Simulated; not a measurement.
# Phonons of Bi2Te3 (Tellurobismuthite, R-3m) against volume, part 3 of 3

Wanted: Grüneisen parameters and pressure coefficients of the modes of Bi2Te3 (Tellurobismuthite, R-3m).

DFT PBEsol+D3(BJ), scalar-relativistic, plane waves, PAW; PAW set soft_1.

So far, highest optical mode at the zone centre (no LO-TO term) (cm⁻¹): step 4 (zone-centre response at rest) 145; step 6 (volume ratio 1.06) 138.

**8. Modes of this member: 0.92 times the volume at rest**

The zone-centre modes follow for 0.92 times the volume at rest.

input.yaml reads:

```yaml
crystal:
  lattice:
    - [2.0919397871, 1.2077819992, 9.6656484391]
    - [-2.0919397871, 1.2077819992, 9.6656484391]
    - [0.0, -2.4155639985, 9.6656484391]
  atoms:
    - { symbol: Te, position: [1.0, 0.0, 0.0] }
    - { symbol: Te, position: [0.2049562459, 0.2049562459, 0.2049562459] }
    - { symbol: Te, position: [0.7950437541, 0.7950437541, 0.7950437541] }
    - { symbol: Bi, position: [0.401207517, 0.401207517, 0.401207517] }
    - { symbol: Bi, position: [0.598792483, 0.598792483, 0.598792483] }
kpoints:
  mp_grid: { grid: [9, 9, 9] }
hamiltonian:
  xc: pbesol
  dispersion: d3bj
  pseudopotentials: { kind: paw, paw: { folder: soft_1 }, xc_functional: pbe }
scf:
  occupations: { method: gaussian, width: 0.01 }
output:
  eigenvalues: true
phonons:
  method: dfpt
```

On the command line:

```console
$ dft run input.yaml --threads 8 --pin off --max-ram 16384MiB --backend cpu --events-out ev --progress --plain --runs-dir out
```

Numbers of over 12 decimals in the logs are rounded to 6 here.

Log:

```text
[...]
Crystal: 5 atoms, lattice volume = 146.528 Å³
Basis set: ecut = 420 eV, 2835 PW (Γ), exchange–correlation on 144×144×144 points (8 copies of the dense FFT grid, shifted against one another)
Bands: 47, of which v1, the nominal top of the filled ones, is band 39 counted from 1 (38 counted from 0)
Symmetry: 12 space group operations
k-points: 205 of 729 (irreducible under 2 space group operations, time reversal used)
[...]
k-point 2: bands = [... 35 lower, 9.3933, 10.3949, 10.7699, 11.0788, 12.5933, 13.0774, 13.1061, 14.0629, ... 4 higher]
  k-point 204: bands = [... 35 lower, 9.5177, 10.6627, 10.7260, 11.4603, 12.3270, 12.3682, 12.8422, 13.8856, ... 4 higher]
[...]
ASR residual: 1.920e-4 → 0.000e0 eV/Å²; symmetrization residual: 1.487e-4 eV/Å²
[...]
ASR residual per site (eV/Å²): 1.92e-4 8.08e-5 8.08e-5 7.56e-5 7.56e-5
[...]
[key lines of the parts left out:]
SCF converged after 11 iterations
Free energy (F): -45196.940918 eV
Fermi energy:    11.891102 eV
```

The job ended after 6.2 min (8 threads of Arm Neoverse V1, shared host; peak memory 4.6 GiB; 48 min of CPU time).

Numbers from this step:

```
sum-rule residual before enforcement                    : 1.92e-4 eV/Å²
highest optical mode at the zone centre (no LO-TO term) : 159.5 cm⁻¹
lowest optical zone-centre mode                         : 54.85 cm⁻¹
```

Without the LO-TO term. Patterns of degenerate modes are one choice out of their space. Modes at Γ, with each element's share of the kinetic energy:

```csv
mode,frequency (cm⁻¹),symmetry,Te %,Bi %
1,0.0,acoustic,48,52
2,0.0,acoustic,48,52
3,0.0,acoustic,48,52
4,54.9,Eg,24,76
5,54.9,Eg,24,76
6,86.0,A1g,37,63
7,93.7,Eu,55,45
8,93.7,Eu,55,45
9,109.7,Eu,97,3
10,109.7,Eu,97,3
11,121.5,A2u,93,7
12,130.8,Eg,76,24
13,130.8,Eg,76,24
14,142.0,A2u,59,41
15,159.5,A1g,63,37
```

Without the LO-TO term the lowest optical mode is real, 54.9 cm⁻¹, and the highest lies at 159.5 cm⁻¹.

For the highest optical mode at the zone centre (no LO-TO term), step 4 gave 145 cm⁻¹; this run, with volume ratio 0.92, gives 160 cm⁻¹ (+10 %).

**9. All members side by side**

The members are set side by side, also those not shown above.

Each row is one cell with its response, relaxed at fixed volume as far as symmetry leaves anything free; energies are extrapolated to zero smearing, and E0 is that at rest; members with a gap under 0.05 eV are left out; shape and atoms are relaxed in each cell where symmetry leaves them free; all runs use 9×9×9 k points and Gaussian smearing of 0.01 eV. State of the crystal along the series:

```csv
volume ratio,V (Å³/atom),pressure (GPa),E - E0 (meV/atom),first cell vector (Å),third cell vector (Å),gap on mesh (eV)
0.92,29.31,5.072,36.92,9.963,9.963,0.1924
0.94,29.94,3.557,19.82,10.01,10.01,0.1874
0.96,30.58,2.214,8.399,10.06,10.06,0.1825
0.98,31.22,1.032,1.996,10.12,10.12,0.1796
0.99,31.54,0.4962,0.4855,10.15,10.15,0.1787
1,31.85,-0.002631,0,10.18,10.18,0.1795
1.02,32.49,-0.8923,1.823,10.26,10.26,0.1846
1.04,33.13,-1.643,6.91,10.34,10.34,0.1977
1.06,33.77,-2.248,14.69,10.44,10.44,0.2234
```

Each mode is tracked from rest by its pattern, and modes that stay within 0.3 cm⁻¹ of each other stand once; members with a gap under 0.05 eV are left out; shape and atoms are relaxed in each cell where symmetry leaves them free; all runs use 9×9×9 k points and Gaussian smearing of 0.01 eV. Optical modes along the series:

```csv
V (Å³/atom),mode 4 Eg (cm⁻¹),mode 6 A1g (cm⁻¹),mode 7 Eu (cm⁻¹),mode 9 Eu (cm⁻¹),mode 11 A2u (cm⁻¹),mode 12 Eg (cm⁻¹),mode 14 A2u (cm⁻¹),mode 15 A1g (cm⁻¹)
29.31,54.85,85.97,93.72,109.7,121.5,130.8,142,159.5
29.94,52.58,82.07,89.61,107.9,117.7,127.3,139.2,155.3
30.58,50.32,78.2,85.54,106.2,114.2,123.9,136.6,151.4
31.22,48.1,74.37,81.59,104.6,111.1,120.6,134.3,147.9
31.54,47.03,72.49,79.66,103.8,109.7,119,133.2,146.3
31.85,45.95,70.6,77.79,103,108.3,117.4,132.2,144.8
32.49,43.87,66.87,74.31,101.6,106.1,114.4,130.5,142.1
33.13,41.91,63.24,71.19,100.4,104.4,111.7,129.1,139.9
33.77,40.11,59.79,68.64,99.34,103.3,109.2,128.2,138.2
```

From cubic fits (parabolas where under five rows exist) of ln ω and P against ln V through the rows within about 4 % of rest: γ = −d ln ω / d ln V and dω/dP = γ ω / B. Slopes at rest:

```csv
mode,fitted frequency at rest (cm⁻¹),Grüneisen parameter γ,dω/dP (cm⁻¹/GPa)
mode 4 Eg,45.9,2.31,2.21
mode 6 A1g,70.6,2.66,3.91
mode 7 Eu,77.8,2.35,3.8
mode 9 Eu,103,0.72,1.54
mode 11 A2u,108.4,1.16,2.61
mode 12 Eg,117.4,1.31,3.2
mode 14 A2u,132.2,0.72,1.97
mode 15 A1g,144.8,1,3.03
```

**10. What came out**

```yaml
members: 9
highest_optical_mode_at_the_zone_centre_no_lo_to_term_at_rest: 144.8 cm⁻¹
bulk_modulus_at_rest: 48.1 GPa
mode_11_a2u_gamma: 1.16
mode_12_eg_gamma: 1.31
mode_14_a2u_gamma: 0.72
mode_15_a1g_gamma: 1.00
```

What this shows: The series spans -2.2 to 5.1 GPa, and the slope at rest gives a bulk modulus of 48 GPa. Among the modes in the table of slopes γ runs from 0.72 (mode 9 Eu) to 2.66 (mode 6 A1g). One k mesh and one cutoff serve the ground states and modes of all volumes. At volume ratio 0.9 the gap on the mesh is under 0.05 eV, where mesh and smearing no longer suit, so this member is left out. These are harmonic frequencies at zero temperature: anharmonic shifts, linewidths and thermal expansion are left out. Spin-orbit coupling is left out, which can matter for the heavy elements here. In the phonons the program holds the C6 weights of the dispersion term fixed, leaving out their change with coordination. The PAW files were made for PBE; the program adapts parts of them to the functional of the run, but their partial waves stay those of PBE, an approximation that was not tested in this session. Only the zone centre was solved, so an instability at another wavevector cannot show here.

Computed beside measured:

```
                                         quantity  measured  PBEsol+D3(BJ), PAW; PAW set soft_1
                           lattice constant a (Å)     4.383                      4.316 (-1.5 %)
                           lattice constant c (Å)    30.487                     29.621 (-2.8 %)
                      Raman mode, Eg (low) (cm⁻¹)      35.8                        46 (+28.4 %)
                     Raman mode, A1g (low) (cm⁻¹)      62.5                        71 (+13.0 %)
                     Raman mode, Eg (high) (cm⁻¹)       103                       117 (+14.0 %)
                    Raman mode, A1g (high) (cm⁻¹)       134                        145 (+8.1 %)
infrared mode, Eu infrared-active phonon … (cm⁻¹)        57                        78 (+37.2 %)
```

Measured values from pmc:4431390 (2015), arxiv:1811.12168 (2018) and arxiv:1905.01429 (2019).

Verdict: Measured modes were matched to the nearest mode of that symmetry; at PBEsol+D3(BJ), PAW; PAW set soft_1, 5 of them have a partner, and the computed frequencies miss them by 20.1 % on average (mean signed +20.1 %), which is a clear miss. The lattice constant a is off by -1.5 %: a clear miss. The lattice constant c is off by -2.8 %: a clear miss. The grades are ours: good and fair within 0.7 and 1.5 % for the lattice constant a, 0.8 and 2 % for the lattice constant c, 3 and 7 % for the Raman mode and 3 and 7 % for the infrared mode. For lattice constants, Raman mode and infrared mode the calculation has a static lattice, without zero-point motion or thermal expansion (measured at up to 300 K).

[Logs are printed without paths, hosts, clocks, repeated set-up lines and the standing remarks that a program may print on its own settings, such as how far it seeks lower states.]

[Hosts, paths, dates, database ids (printed as entryN), source tags and the programs' standing remarks are cut or masked in the printed files.]
